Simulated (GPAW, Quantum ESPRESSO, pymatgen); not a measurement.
# Which functional reproduces the cell of Na2Te?, part 2 of 2

A determination of Na2Te (Inorganic Chemistry 31 2127 1992; from the Crystallography Open Database) has the symmetry Fm-3m by its coordinates and, in the standard setting, a = 7.3000 Å; the temperature isn't stated. Of 1 other database entry left by a screen for date, conditions and known doubts (one for each paper, copies merged, outliers from papers on other subjects dropped), 1 agrees within 0.3 % on the edges; its volume differs by +0.6 %. The edges are given to two decimals, so volume errors under about 0.2 % aren't resolved. The calculations give a static lattice, without the thermal and zero-point expansion that the measured cell holds, so a cell somewhat smaller than measured can be the better one. How near does each level of theory come, and at what cost?

Plane-wave DFT relaxations.

So far, conv a (Å): step 2 (PBEsol, the base run (Quantum ESPRESSO, GBRV 1.5 ultrasoft)) 7.25; step 3 (LDA) 7.12; step 4 (vdW-DF-cx) 7.33.

### 6. rVV10

Level of this step: DFT, rVV10, plane waves, GBRV 1.5 ultrasoft potentials, scalar-relativistic, no spin, cell and ions relaxed at zero pressure, no thermal or zero-point expansion (Quantum ESPRESSO).

rVV10 joins a stiff exchange to a nonlocal correlation term; it runs on the PBE potentials.

pw.in

```
&control
  calculation = 'vc-relax'
  pseudo_dir = './'
  outdir = './tmp'
  disk_io = 'none'
  tstress = .true.
  tprnfor = .true.
  forc_conv_thr = 3.89e-04
  etot_conv_thr = 1.0e-4
  nstep = 60
/
&system
  ibrav = 0
  nat = 3
  ntyp = 2
  ecutwfc = 40
  ecutrho = 240
  occupations = 'smearing'
  smearing = 'fd'
  degauss = 0.00367
  input_dft = 'rvv10'
/
&electrons
  conv_thr = 1.5e-08
  mixing_beta = 0.4
  electron_maxstep = 120
/
&ions
/
&cell
  press_conv_thr = 0.15
/
ATOMIC_SPECIES
  Na 22.990 na_pbe_v1.5.uspp.F.UPF
  Te 127.600 te_pbe_v1.uspp.F.UPF
CELL_PARAMETERS angstrom
  0.00000000 3.65000000 3.65000000
  3.65000000 0.00000000 3.65000000
  3.65000000 3.65000000 0.00000000
ATOMIC_POSITIONS crystal
  Na 0.25000000 0.25000000 0.25000000
  Na 0.75000000 0.75000000 0.75000000
  Te 0.00000000 0.00000000 0.00000000
K_POINTS automatic
  8 8 8 0 0 0
```

Started as:

```bash
$ OMP_NUM_THREADS=1 mpirun -n 4 pw.x -nk 4 -in pw.in > pw.x.log
```

Log:

```text
[banner, memory and clock lines left out]
Program PWSCF v.7.5 starts

          URL

     IMPORTANT: XC functional enforced from input :
     Exchange-correlation= RVV10
                           (   1   4  13   4  26   0   0)
     Any further DFT definition will be discarded
     Please, verify this is what you really want

     Message from routine setup:
     using ibrav=0 with symmetry is DISCOURAGED, use correct ibrav instead

     G-vector sticks info
[...]
Total force =     0.000000     Total SCF correction =     0.000000

     Computing stress (Cartesian axis) and pressure

          total   stress  (Ry/bohr**3)                   (kbar)     P=        0.11
[...]
-0.00000000   0.00000073  -0.00000000           -0.00        0.11       -0.00
  -0.00000000  -0.00000000   0.00000073           -0.00       -0.00        0.11

     Message from routine punch:
     Nothing written, as per user request (disk_io='none')

     [... timings left out ...]
[key lines of the parts left out:]
!    total energy              =    -217.72346376 Ry
the Fermi energy is     2.7277 ev
convergence has been achieved in  11 iterations
```

It took 42 s on 4 MPI ranks of Arm Neoverse V1, shared host; peak memory 0.67 GiB.

Conventional cell: a = 7.3018 Å (+0.03 %); volume 32.443 Å³ an atom.

rVV10: volume error +0.1 %, against -1.9 % for PBEsol; the edges move by 0.67 % at most.

### 7. rev-vdW-DF2

rev-vdW-DF2 pairs the second vdW-DF kernel with a softer exchange; it runs on the PBE potentials.

pw.in, as its differences from that of step 6:

```diff
@@ -20,3 +20,3 @@
   degauss = 0.00367
-  input_dft = 'rvv10'
+  input_dft = 'vdw-df2-b86r'
 /
```

Log:

```text
[banner, memory and clock lines left out]
Program PWSCF v.7.5 starts

          URL

     IMPORTANT: XC functional enforced from input :
     Exchange-correlation= VDW-DF2-B86R
                           (   1   4  26   0   2   0   0)
     Any further DFT definition will be discarded
     Please, verify this is what you really want

     Message from routine setup:
     using ibrav=0 with symmetry is DISCOURAGED, use correct ibrav instead

[...]
0.00000000   0.00000000  -0.00000058            0.00        0.00       -0.09

     Message from routine punch:
     Nothing written, as per user request (disk_io='none')

     [... timings left out ...]
Note: The following floating-point exceptions are signalling: IEEE_UNDERFLOW_FLAG
Note: The following floating-point exceptions are signalling: IEEE_UNDERFLOW_FLAG
Note: The following floating-point exceptions are signalling: IEEE_UNDERFLOW_FLAG
Note: The following floating-point exceptions are signalling: IEEE_UNDERFLOW_FLAG
[key lines of the parts left out:]
!    total energy              =    -217.42761470 Ry
the Fermi energy is     2.8063 ev
convergence has been achieved in  10 iterations
```

The job ended after 69 s (4 MPI ranks; peak memory 0.68 GiB; 4.6 min of CPU time).

Conventional cell: a = 7.2951 Å (-0.07 %); volume 32.353 Å³ an atom.

rev-vdW-DF2: volume error -0.2 %, against -1.9 % for PBEsol; the edges move by 0.57 % at most.

### 8. LDA (GPAW)

LDA is run once more in GPAW, as an independent check.

run.py

```python
from ase import Atoms
from ase.constraints import FixSymmetry
from ase.filters import FrechetCellFilter
from ase.optimize import BFGS
from ase.parallel import parprint
from gpaw import GPAW, PW, FermiDirac

atoms = Atoms(["Na", "Na", "Te"],
              cell=[[0.0, 3.65, 3.65], [3.65, 0.0, 3.65], [3.65, 3.65, 0.0]],
              scaled_positions=[[0.25, 0.25, 0.25], [0.75, 0.75, 0.75], [0.0, 0.0, 0.0]],
              pbc=True)
atoms.calc = GPAW(mode=PW(700), xc="LDA", kpts={"size": (8, 8, 8), "gamma": True},
                  occupations=FermiDirac(0.05), convergence={"density": 1e-6}, maxiter=150, txt="gpaw.txt")
atoms.set_constraint(FixSymmetry(atoms))
opt = BFGS(FrechetCellFilter(atoms), trajectory="relax.traj")
done = opt.run(fmax=0.01, steps=60)
parprint("converged:", done)
parprint("cell:", atoms.cell.cellpar().round(5))
parprint("pressure (GPa): %.3f" % (-atoms.get_stress()[:3].mean() * 160.21766))
```

Started as:

```bash
$ OMP_NUM_THREADS=1 mpirun -n 4 gpaw python run.py > run.log
```

Log:

```text
Step     Time          Energy          fmax
BFGS:    0 --:--:--       -9.558014        0.300646
BFGS:    1 --:--:--       -9.561785        0.285164
BFGS:    2 --:--:--       -9.593093        0.030756
BFGS:    3 --:--:--       -9.593422        0.002686
converged: True
cell: [ 5.03325  5.03325  5.03325 60.      60.      60.     ]
pressure (GPa): -0.014
```

Conventional cell: a = 7.1181 Å (-2.49 %); volume 30.055 Å³ an atom.

LDA (GPAW): volume error -7.3 %, against -7.3 % for LDA; the edges move by 0.01 % at most.

### 9. PBEsol-D3(BJ)

A dispersion term is added to PBEsol, to see how much it pulls the cell in.

pw.in, as its differences from that of step 7:

```diff
@@ -20,3 +20,5 @@
   degauss = 0.00367
-  input_dft = 'vdw-df2-b86r'
+  vdw_corr = 'dft-d3'
+  dftd3_version = 4
+  dftd3_threebody = .false.
 /
@@ -33,4 +35,4 @@
 ATOMIC_SPECIES
-  Na 22.990 na_pbe_v1.5.uspp.F.UPF
-  Te 127.600 te_pbe_v1.uspp.F.UPF
+  Na 22.990 na_pbesol_v1.5.uspp.F.UPF
+  Te 127.600 te_pbesol_v1.uspp.F.UPF
 CELL_PARAMETERS angstrom
```

Started as:

```bash
$ OMP_NUM_THREADS=1 mpirun -n 4 pw.x -nk 4 -in pw.in > pw.x.log
```

Log:

```text
[banner, memory and clock lines left out]
Program PWSCF v.7.5 starts

          URL

     Message from routine setup:
     using ibrav=0 with symmetry is DISCOURAGED, use correct ibrav instead

     G-vector sticks info

     bravais-lattice index     =            0
     lattice parameter (alat)  =       9.7545  a.u.
     unit-cell volume          =     656.3042 (a.u.)^3
     number of atoms/cell      =            3
[...]
Total force =     0.000000     Total SCF correction =     0.000000

     Computing stress (Cartesian axis) and pressure

          total   stress  (Ry/bohr**3)                   (kbar)     P=        0.09
[...]
-0.00000000   0.00000060   0.00000000           -0.00        0.09        0.00
  -0.00000000   0.00000000   0.00000060           -0.00        0.00        0.09

     Message from routine punch:
     Nothing written, as per user request (disk_io='none')

     [... timings left out ...]
[key lines of the parts left out:]
!    total energy              =    -217.01787866 Ry
the Fermi energy is     3.2973 ev
convergence has been achieved in   9 iterations
```

Run time: 41 s. Hardware: 4 MPI ranks; peak memory 0.38 GiB; 2.7 min of CPU time.

Conventional cell: a = 7.0986 Å (-2.76 %); volume 29.808 Å³ an atom.

PBEsol-D3(BJ): volume error -8.1 %, against -1.9 % for PBEsol; the edges move by 2.14 % at most.

### 10. All runs together

```tsv
run	Δa (%)	ΔV (%)	wall time
PBEsol	-0.64	-1.9	34 s
LDA	-2.50	-7.3	39 s
vdW-DF-cx	+0.35	+1.1	68 s
rVV10	+0.03	+0.1	42 s
rev-vdW-DF2	-0.07	-0.2	69 s
LDA (GPAW)	-2.49	-7.3	-
PBEsol-D3(BJ)	-2.76	-8.1	41 s
```

Quantum ESPRESSO times are on 4 MPI ranks of Arm Neoverse V1, shared host.

### 11. Outcome

```json
{"measured volume": "32.418 Å³ an atom", "range over the levels shown, base settings": "-8.1 to +1.1 %", "a, rVV10": "7.3018 Å (measured 7.3000 Å)"}
```

**Reading.** Among the levels shown here at base settings, second runs of a level in another program or with other potentials apart, nearest the measured volume is rVV10 (+0.1 %) and furthest PBEsol-D3(BJ) (-8.1 %). Thermal and zero-point motion add to the measured volume, from a few tenths of a percent in stiff or open networks to a few percent in soft salts, soft metals and crystals of the lightest elements, and a static lattice lacks it, so the fair target lies somewhat below the measured value, by an amount that wasn't calculated. The other entries differ from the reference by up to 0.6 % in volume. The order among levels that lie close together is therefore not settled, and convergence was looked at for the base level at most. PBEsol adds 5.4 points of volume to LDA, and both lie below the measurement. Dispersion changes the volume by -6.2 points in PBEsol-D3(BJ). LDA (GPAW) lands 0.0 points from the LDA run in Quantum ESPRESSO; its own cutoff and mesh weren't tested. No run shown here has spin-orbit coupling, which can matter for elements this heavy. Among the Quantum ESPRESSO levels shown, wall times run from 34 s (PBEsol) to 69 s (rev-vdW-DF2); they depend on the number of relaxation steps and on a shared host as well as on the functional. The series held 7 more runs that this account leaves out, of which 2 used unsound settings on purpose. Their results may lie outside the ranges given here.

[Logs are printed without paths, hosts, clocks, repeated set-up lines and the standing remarks that a program may print on its own settings, such as how far it seeks lower states.]

[Hosts, paths, dates, database ids (printed as entryN), source tags and the programs' standing remarks are cut or masked in the printed files.]

[Quantum ESPRESSO's closing line is left out.]
